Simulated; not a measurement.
**H_S (0) in a 72-atom cell of CdS (P6_3mc)**

How does the lattice of CdS (P6_3mc) respond to H_S at charge 0, and which states lie at the filling edge? The model is a cell of 72 host atoms with 1 S taken out and 1 H put in.

Main program and level: unnamed code; plane-wave PAW DFT, r2SCAN; relaxation and single points of a defect supercell.

## Step 1: The starting structure

The cell holds 72 atoms: 36 Cd, 35 S and 1 H. Its edges and angles: a = 12.492 Å, b = 12.492 Å, c = 13.535 Å, α = 90.0°, β = 90.0°, γ = 120.0°. It derives from CdS (space group P6_3mc). Nearest the centre at fractional (0.556, 0.444, 0.438): H35 at 0.00 Å, Cd30 at 2.54 Å, Cd62 at 2.54 Å, Cd38 at 2.54 Å, Cd33 at 2.55 Å, S32 at 4.15 Å, S28 at 4.15 Å, S64 at 4.15 Å.

Known beforehand: the electronic dielectric constant, (6.29, 6.29, 6.38), and the static one, (9.82, 9.82, 10.49), computed on the host (DFPT, PBEsol, on the r2SCAN cell), and a cell off the functional's own equilibrium shifts the ionic part.

The cell's shortest repeat is 12.5 Å.

The total moment is held at 1 μB.

## Step 2: Relaxation, r2SCAN

Random displacements of about 0.05 Å break the site symmetry at the start, so that the relaxation can reach a distorted minimum if there is one. Forces are taken at one point at (¼, ¼, ¼). The electron count is odd, so at least one spin is unpaired; this run locks the moment at 1 μB.

The input, q0_M1.relax/input.yaml:

```yaml
crystal:
  lattice:
    - [12.49167814, -9.0e-08, 0.0]
    - [-6.245839, 10.81811065, 0.0]
    - [0.0, 0.0, 13.53501593]
  atoms:
    - { symbol: Cd, position: [0.22222222, 0.11111111, 0.25005261] }
    - { symbol: Cd, position: [0.11111111, 0.22222222, 5.261e-05] }
    - { symbol: S, position: [0.22222222, 0.11111111, 0.43844739] }
    - { symbol: S, position: [0.11111111, 0.22222222, 0.18844739] }
    - { symbol: Cd, position: [0.22222222, 0.11111111, 0.75005261] }
    - { symbol: Cd, position: [0.11111111, 0.22222222, 0.50005261] }
    - { symbol: S, position: [0.22222222, 0.11111111, 0.93844739] }
    - { symbol: S, position: [0.11111111, 0.22222222, 0.68844739] }
    - { symbol: Cd, position: [0.22222222, 0.44444444, 0.25005261] }
    - { symbol: Cd, position: [0.11111111, 0.55555556, 5.261e-05] }
    - { symbol: S, position: [0.22222222, 0.44444444, 0.43844739] }
    - { symbol: S, position: [0.11111111, 0.55555556, 0.18844739] }
    - { symbol: Cd, position: [0.22222222, 0.44444444, 0.75005261] }
    - { symbol: Cd, position: [0.11111111, 0.55555556, 0.50005261] }
    - { symbol: S, position: [0.22222222, 0.44444444, 0.93844739] }
    - { symbol: S, position: [0.11111111, 0.55555556, 0.68844739] }
    - { symbol: Cd, position: [0.22222222, 0.77777778, 0.25005261] }
    - { symbol: Cd, position: [0.11111111, 0.88888889, 5.261e-05] }
    - { symbol: S, position: [0.22222222, 0.77777778, 0.43844739] }
    - { symbol: S, position: [0.11111111, 0.88888889, 0.18844739] }
    - { symbol: Cd, position: [0.22222222, 0.77777778, 0.75005261] }
    - { symbol: Cd, position: [0.11111111, 0.88888889, 0.50005261] }
    - { symbol: S, position: [0.22222222, 0.77777778, 0.93844739] }
    - { symbol: S, position: [0.11111111, 0.88888889, 0.68844739] }
    - { symbol: Cd, position: [0.55555556, 0.11111111, 0.25005261] }
    - { symbol: Cd, position: [0.44444444, 0.22222222, 5.261e-05] }
    - { symbol: S, position: [0.55555556, 0.11111111, 0.43844739] }
    - { symbol: S, position: [0.44444444, 0.22222222, 0.18844739] }
    - { symbol: Cd, position: [0.55555556, 0.11111111, 0.75005261] }
    - { symbol: Cd, position: [0.44444444, 0.22222222, 0.50005261] }
    - { symbol: S, position: [0.55555556, 0.11111111, 0.93844739] }
    - { symbol: S, position: [0.44444444, 0.22222222, 0.68844739] }
    - { symbol: Cd, position: [0.55555556, 0.44444444, 0.25005261] }
    - { symbol: Cd, position: [0.44444444, 0.55555556, 5.261e-05] }
    - { symbol: H, position: [0.55555556, 0.44444444, 0.43844739] }
    - { symbol: S, position: [0.44444444, 0.55555556, 0.18844739] }
    - { symbol: Cd, position: [0.55555556, 0.44444444, 0.75005261] }
    - { symbol: Cd, position: [0.44444444, 0.55555556, 0.50005261] }
    - { symbol: S, position: [0.55555556, 0.44444444, 0.93844739] }
    - { symbol: S, position: [0.44444444, 0.55555556, 0.68844739] }
    - { symbol: Cd, position: [0.55555556, 0.77777778, 0.25005261] }
    - { symbol: Cd, position: [0.44444444, 0.88888889, 5.261e-05] }
    - { symbol: S, position: [0.55555556, 0.77777778, 0.43844739] }
    - { symbol: S, position: [0.44444444, 0.88888889, 0.18844739] }
    - { symbol: Cd, position: [0.55555556, 0.77777778, 0.75005261] }
    - { symbol: Cd, position: [0.44444444, 0.88888889, 0.50005261] }
    - { symbol: S, position: [0.55555556, 0.77777778, 0.93844739] }
    - { symbol: S, position: [0.44444444, 0.88888889, 0.68844739] }
    - { symbol: Cd, position: [0.88888889, 0.11111111, 0.25005261] }
    - { symbol: Cd, position: [0.77777778, 0.22222222, 5.261e-05] }
    - { symbol: S, position: [0.88888889, 0.11111111, 0.43844739] }
    - { symbol: S, position: [0.77777778, 0.22222222, 0.18844739] }
    - { symbol: Cd, position: [0.88888889, 0.11111111, 0.75005261] }
    - { symbol: Cd, position: [0.77777778, 0.22222222, 0.50005261] }
    - { symbol: S, position: [0.88888889, 0.11111111, 0.93844739] }
    - { symbol: S, position: [0.77777778, 0.22222222, 0.68844739] }
    - { symbol: Cd, position: [0.88888889, 0.44444444, 0.25005261] }
    - { symbol: Cd, position: [0.77777778, 0.55555556, 5.261e-05] }
    - { symbol: S, position: [0.88888889, 0.44444444, 0.43844739] }
    - { symbol: S, position: [0.77777778, 0.55555556, 0.18844739] }
    - { symbol: Cd, position: [0.88888889, 0.44444444, 0.75005261] }
    - { symbol: Cd, position: [0.77777778, 0.55555556, 0.50005261] }
    - { symbol: S, position: [0.88888889, 0.44444444, 0.93844739] }
    - { symbol: S, position: [0.77777778, 0.55555556, 0.68844739] }
    - { symbol: Cd, position: [0.88888889, 0.77777778, 0.25005261] }
    - { symbol: Cd, position: [0.77777778, 0.88888889, 5.261e-05] }
    - { symbol: S, position: [0.88888889, 0.77777778, 0.43844739] }
    - { symbol: S, position: [0.77777778, 0.88888889, 0.18844739] }
    - { symbol: Cd, position: [0.88888889, 0.77777778, 0.75005261] }
    - { symbol: Cd, position: [0.77777778, 0.88888889, 0.50005261] }
    - { symbol: S, position: [0.88888889, 0.77777778, 0.93844739] }
    - { symbol: S, position: [0.77777778, 0.88888889, 0.68844739] }
  host:
    repeats: [3, 3, 2]
    atoms:
      - { symbol: Cd, position: [0.66666667, 0.33333333, 0.50010522] }
      - { symbol: Cd, position: [0.33333333, 0.66666667, 0.00010522] }
      - { symbol: S, position: [0.66666667, 0.33333333, 0.87689478] }
      - { symbol: S, position: [0.33333333, 0.66666667, 0.37689478] }
basis:
  ecutwfc: 500
  xc_grid: 2
hamiltonian:
  xc: r2scan
  pseudopotentials: { kind: paw, paw: { folder: soft_1 } }
kpoints:
  mp_grid: { grid: [1, 1, 1], shift: [0.25, 0.25, 0.25] }
magnetization:
  spin_polarized: true
  initial_magnetization: 1
  spin_locking: { lock_magnetization: hard }
scf:
  occupations: { method: fixed }
  max_iter: 60
output:
  forces: true
  charged_corrections:
    epsilon: [6.29, 6.29, 6.38]
    static_epsilon: [9.82, 9.82, 10.49]
    defect_position: [0.555556, 0.444444, 0.438447]
relax:
  f_tol: 0.02
  max_steps: 80
  random_displacement: { amplitude: 0.05, seed: 9838 }
checkpoint:
  write: "../q0_M1.relax.run"
  compress: false
  write_wavefunctions: true
  write_every: 100000
```

On the command line:

```sh
$ dft run input.yaml --threads 32 --pin off --max-ram 56524MiB --backend cuda --events-out ev --progress --plain --runs-dir out --max-vram 78GiB
```

Output:

```text
Warning: This run holds its total moment fixed (magnetization.spin_locking.lock_magnetization: hard) and mixes its density by anderson or broyden (scf.mixing.algorithm, typed or taken by auto). Slabs  [...]
Engine: dft, aarch64-unknown-linux-gnu
[...]
Pseudopotential: Cd, paw, valence charge 20, recommended cutoff 500 eV (meta_gga), soft_1/Cd.paw
Pseudopotential: S, paw, valence charge 6, recommended cutoff 500 eV (meta_gga), soft_1/S.paw
Pseudopotential: H, paw, valence charge 1, recommended cutoff 500 eV (meta_gga), soft_1/H.paw
Functional definition: r2SCAN
[...]
Crystal: 72 atoms, lattice volume = 1829.073 Å³
Basis set: ecut = 500 eV, 46549 PW (Γ), exchange–correlation on 192×192×200 points (8 copies of the dense FFT grid, shifted against one another)
[...]
spin=Collinear: Resta preconditioning applied to the charge; magnetization (m = ρ↑ − ρ↓) channel mixes plain (no charge-response kernel on spin).
SCF iter   2: F=—  HF=-329429.543576 eV  |F-HF|=—  |Δ(HF+E_count)|=   3.39e-1  Δρ=1.07e-2 (↑1.07e-2 ↓1.07e-2)  dr2=7.00e0  dr2_τ=1.11e-1  dr2_m=7.60e-4  M=1.000 μB ∫|m|=1.088 μB  β_m=1.20  ethr=1.55e- [...]
[...]
SCF iter  12: F=-329430.191358 eV  HF=-329430.191359 eV  |F-HF|=5.78e-7  |Δ(HF+E_count)|=   5.77e-6  Δρ=8.34e-6 (↑8.34e-6 ↓8.11e-6)  dr2=2.51e-6  dr2_τ=7.74e-8  dr2_m=5.48e-8  M=1.000 μB ∫|m|=1.112 μB [...]
SCF 1 converged in 12 iterations: F = -329430.191358 eV  dr2 = 2.51e-6
[...]
relax step   1: F+E_penalty+E_count = -329430.19135838 eV  Δ(F+E_penalty+E_count) = +0.000e0 eV  max|allowed force component| = 6.159e-1 eV/Å  Δτ_max = 0.0000 Å  (12 SCF iters, dr2 threshold 1.00e-5 e [...]
[...]
relax step   9: F+E_penalty+E_count = -329431.40373606 eV  Δ(F+E_penalty+E_count) = -6.855e-4 eV  max|allowed force component| = 9.027e-3 eV/Å  Δτ_max = 0.0149 Å  (9 SCF iters, accepted)
[...]
SCF converged after 2 iterations
[...]
```

Run time: 22 s. Hardware: 1 × NVIDIA GB200 with 32 threads of Arm Neoverse V2, shared host; peak memory 4.5 GiB; 67 s of CPU time.

The steps of the relaxation:

```
step  energy less that of the first step (eV)  largest force component (eV/Å)
   1                                   0.0000                          0.6159
   2                                  -0.7528                          0.1729
   3                                  -0.8948                          0.3710
   4                                  -1.0125                          0.2996
   5                                  -1.1006                          0.2786
   6                                  -1.1761                          0.1074
   7                                  -1.2084                          0.0882
   8                                  -1.2117                          0.0312
   9                                  -1.2124                          0.0090
```

The atoms that moved most (Å, from the sites as typed, ahead of the random displacement, the mean shift of all atoms taken out):

```
atom      dx      dy      dz  length
 H35  -0.071  -0.773  -0.537   0.944
Cd62  -0.344   0.127   0.056   0.371
Cd38   0.333   0.127   0.051   0.360
Cd33  -0.011  -0.224   0.169   0.281
Cd30  -0.016   0.087  -0.241   0.257
 S11   0.175   0.132   0.075   0.232
 S59  -0.169   0.132   0.073   0.227
 S32   0.004   0.081  -0.187   0.204
```

The largest force component ends at 0.0090 eV/Å, within the tolerance of 0.02 eV/Å. The energy fell by 1.21 eV, counted from the randomly displaced start.

Neighbours of H35 at the end:

```
atom  distance (Å)
Cd30         1.914
Cd33         1.925
Cd38         3.042
Cd62         3.119
 S28         3.383
  S3         3.536
 S27         3.599
 S36         3.858
 S60         3.910
```

## Step 3: Single point

The relaxed structure is kept and the sampling changed to a 2×2×2 shifted mesh. This run also reports how far each state near the gap is spread, and the spin density at the nuclei.

The sampling is now a 2×2×2 shifted mesh.

The input, q0_M1.point/input.yaml:

```yaml
crystal:
  checkpoint: "../q0_M1.relax.run"
  host: checkpoint
basis:
  ecutwfc: 500
  xc_grid: 2
hamiltonian:
  xc: r2scan
  pseudopotentials: { kind: paw, paw: { folder: soft_1 } }
kpoints:
  mp_grid: { grid: [2, 2, 2], shift: [0.5, 0.5, 0.5] }
magnetization:
  spin_polarized: true
  initial_magnetization: 1
  spin_locking: { lock_magnetization: hard }
scf:
  occupations: { method: fermi_dirac, width: 0.01 }
  max_iter: 60
output:
  forces: true
  eigenvalues: true
  charged_corrections:
    epsilon: [6.29, 6.29, 6.38]
    static_epsilon: [9.82, 9.82, 10.49]
    defect_position: [0.555556, 0.444444, 0.438447]
  eigenstates: { localisation: true }
  populations: true
  efg: {}
  band_densities: [{ bands: [v1, v1] }, { bands: [c1, c1] }]
  write_density: true
  write_potential: true
  volumetric_format: npy
  elf: true
checkpoint:
  read: "../q0_M1.relax.run"
  write: "../q0_M1.point.run"
  compress: false
  write_wavefunctions: false
  write_every: 100000
```

Output:

```text
[...]
crystal.checkpoint: the structure is that of <dir>, a `relax` run, at its step 9: its result, under r2scan at a charge of 0 e; 72 atoms read, 0 with a starting moment; crystal.structure_sha256 for thi [...]
Cd: output.efg is read without spin–orbit coupling, which moves field gradients at and beside such atoms by some per cent and up to a factor of two; PAW files take it under magnetization.noncollinear  [...]
[...]
Crystal: 72 atoms, lattice volume = 1829.073 Å³
Basis set: ecut = 500 eV, 46549 PW (Γ), exchange–correlation on 192×192×200 points (8 copies of the dense FFT grid, shifted against one another)
Bands: 560, of which v1, the nominal top of the filled ones, is band 466 counted from 1 (465 counted from 0)
[...]
k-points: 4 of 8 (time reversal used)
[...]
SCF 1 converged in 11 iterations: F = -329430.694508 eV  dr2 = 9.44e-9
[...]
SCF converged after 11 iterations
[...]
--- Löwdin populations: 72 sites ---
[...]
spilling = 0.007176 (of n_electrons = 931.000000)
--- Band densities, each state counted as filled ---
[...]
```

Wall time 24 s (1 × NVIDIA GB200 with 32 threads); peak memory 5.8 GiB; 4.7 min of CPU time.

Under r2SCAN at a 2×2×2 shifted mesh the largest force component on this structure is 0.03 eV/Å.

From eigenstates.tsv, first k-point; energies on the run's zero. The participation number counts the atoms that a state is spread over, of 72; bands count from 0.

```
spin  band  energy (eV)  occupation  participation  largest share on  share
down   459        5.747        1.00           40.5               S39   0.06
down   460        5.775        1.00           45.6               S47   0.04
down   461        5.810        1.00           45.5               S31   0.04
down   462        5.825        1.00           44.2               S16   0.04
down   463        5.942        1.00           45.9               S51   0.04
down   464        5.987        1.00           46.7               S71   0.03
down   465        8.186        0.00            9.1              Cd62   0.23
down   466        9.026        0.00           45.1              Cd38   0.09
down   467        9.076        0.00           20.8              Cd30   0.13
down   468        9.247        0.00           36.7              Cd62   0.10
down   469        9.745        0.00           59.2              Cd18   0.04
  up   460        5.764        1.00           45.3               S47   0.04
  up   461        5.803        1.00           44.8               S31   0.04
  up   462        5.819        1.00           44.2               S16   0.04
  up   463        5.935        1.00           45.4                S8   0.04
  up   464        5.980        1.00           46.1               S71   0.04
  up   465        7.422        1.00            7.8              Cd62   0.25
  up   466        8.917        0.00           33.7              Cd38   0.11
  up   467        9.052        0.00           25.3              Cd30   0.11
  up   468        9.156        0.00           39.4              Cd62   0.09
  up   469        9.699        0.00           54.3              Cd38   0.05
  up   470        9.733        0.00           56.4              Cd69   0.04
```

Under r2SCAN at the first k-point of a 2×2×2 shifted mesh, the highest filled state is spin up, spread over 8 of 72 atoms, and the lowest empty one, 0.76 eV above it, is spin down, spread over 9 of 72 atoms.

The largest moments in the atoms' spheres: Cd62 0.07, Cd38 0.06, H35 0.04, S67 0.04, S43 0.04, S64 0.04 μB.

Isotropic hyperfine couplings from the contact spin densities (Fermi contact term with core polarisation, no dipolar part), the largest:

```
atom  isotope  distance from the centre (Å)  contact spin density (e/Å³)  A (MHz)
Cd62    111Cd                          2.36                         16.6  -2336.9
Cd38    111Cd                          2.37                         14.9  -2100.0
Cd30    111Cd                          2.39                        0.793   -111.9
Cd33    111Cd                          2.39                        0.764   -107.9
 H35       1H                          0.94                        0.149     98.9
Cd22    111Cd                          6.41                        0.675    -95.2
Cd46    111Cd                          6.40                        0.647    -91.3
Cd14    111Cd                          6.40                        0.549    -77.4
Cd13    111Cd                          5.93                        0.377    -53.3
Cd61    111Cd                          5.95                        0.363    -51.2
```

From the caveats of place-levels on the r2SCAN run of this state at a 2×2×2 shifted mesh, each cut to its opening words:

- charge 0 (1 μB): its displacements don't fall off away from the defect: farther atoms stand 0.043 Å off the host's places
- charge 0 (1 μB): flagged: stability check not made

## Step 4: Results

```yaml
charge: 0
total_moment: 1.00 μB, locked in the input
energy_gained_in_the_first_finished_relaxation_of_this_state_as_set_up: 1.21 eV, from the randomly displaced start
largest_displacement_from_the_ideal_sites: 0.94 Å
neighbours_of_h35: Cd 1.91, Cd 1.92, Cd 3.04, Cd 3.12, S 3.38, S 3.54 Å
move_of_h35_off_its_site: 0.94 Å
highest_filled_state_at_the_first_k_point: spin up, spread over 8 of 72 atoms
lowest_empty_state_at_the_first_k_point: 0.76 eV above it, spin down, spread over 9 of 72 atoms
largest_contact_hyperfine_coupling: -2337 MHz (111Cd, Cd62)
```

At charge 0 the cell relaxes by 1.21 eV from its start (a figure that depends in part on that start) in its first finished relaxation; after the last one (r2SCAN) atoms stand up to 0.94 Å from the ideal sites; at the first k-point the highest filled state is spread over 8 of 72 atoms and the lowest empty one lies 0.76 eV above it. place-levels (r2SCAN) holds charge 0 at 1 μB, and puts (+1/0) at 2.10 eV (no change of the lowest state) and (0/−1) at 1.45 eV (no change of the lowest state) above the valence top, with a gap of 1.63 eV. The energy fell by 1.212 eV from the randomly displaced start; against the sites as typed, H35 ends farthest off, by 0.94 Å, once the mean shift is taken out. H35 ends 0.94 Å from where it was put, so the defect's name tells the start alone. What this leaves open: r2SCAN makes the gap too small and tends to spread out bound carriers; spin–orbit coupling, which can matter with heavy atoms, is left out.

[Logs are printed without paths, hosts, clocks, repeated set-up lines and the standing remarks that a program may print on its own settings, such as how far it seeks lower states.]

[Hosts, paths, dates, database ids (printed as entryN), source tags and the programs' standing remarks are cut or masked in the printed files.]

[A defect's name tells the site on which it was built; relaxed atoms can leave that site.]

[For some hosts the program warned that the k-mesh of the response run may be too coarse for force constants and the static dielectric constant; such warnings are not shown here.]
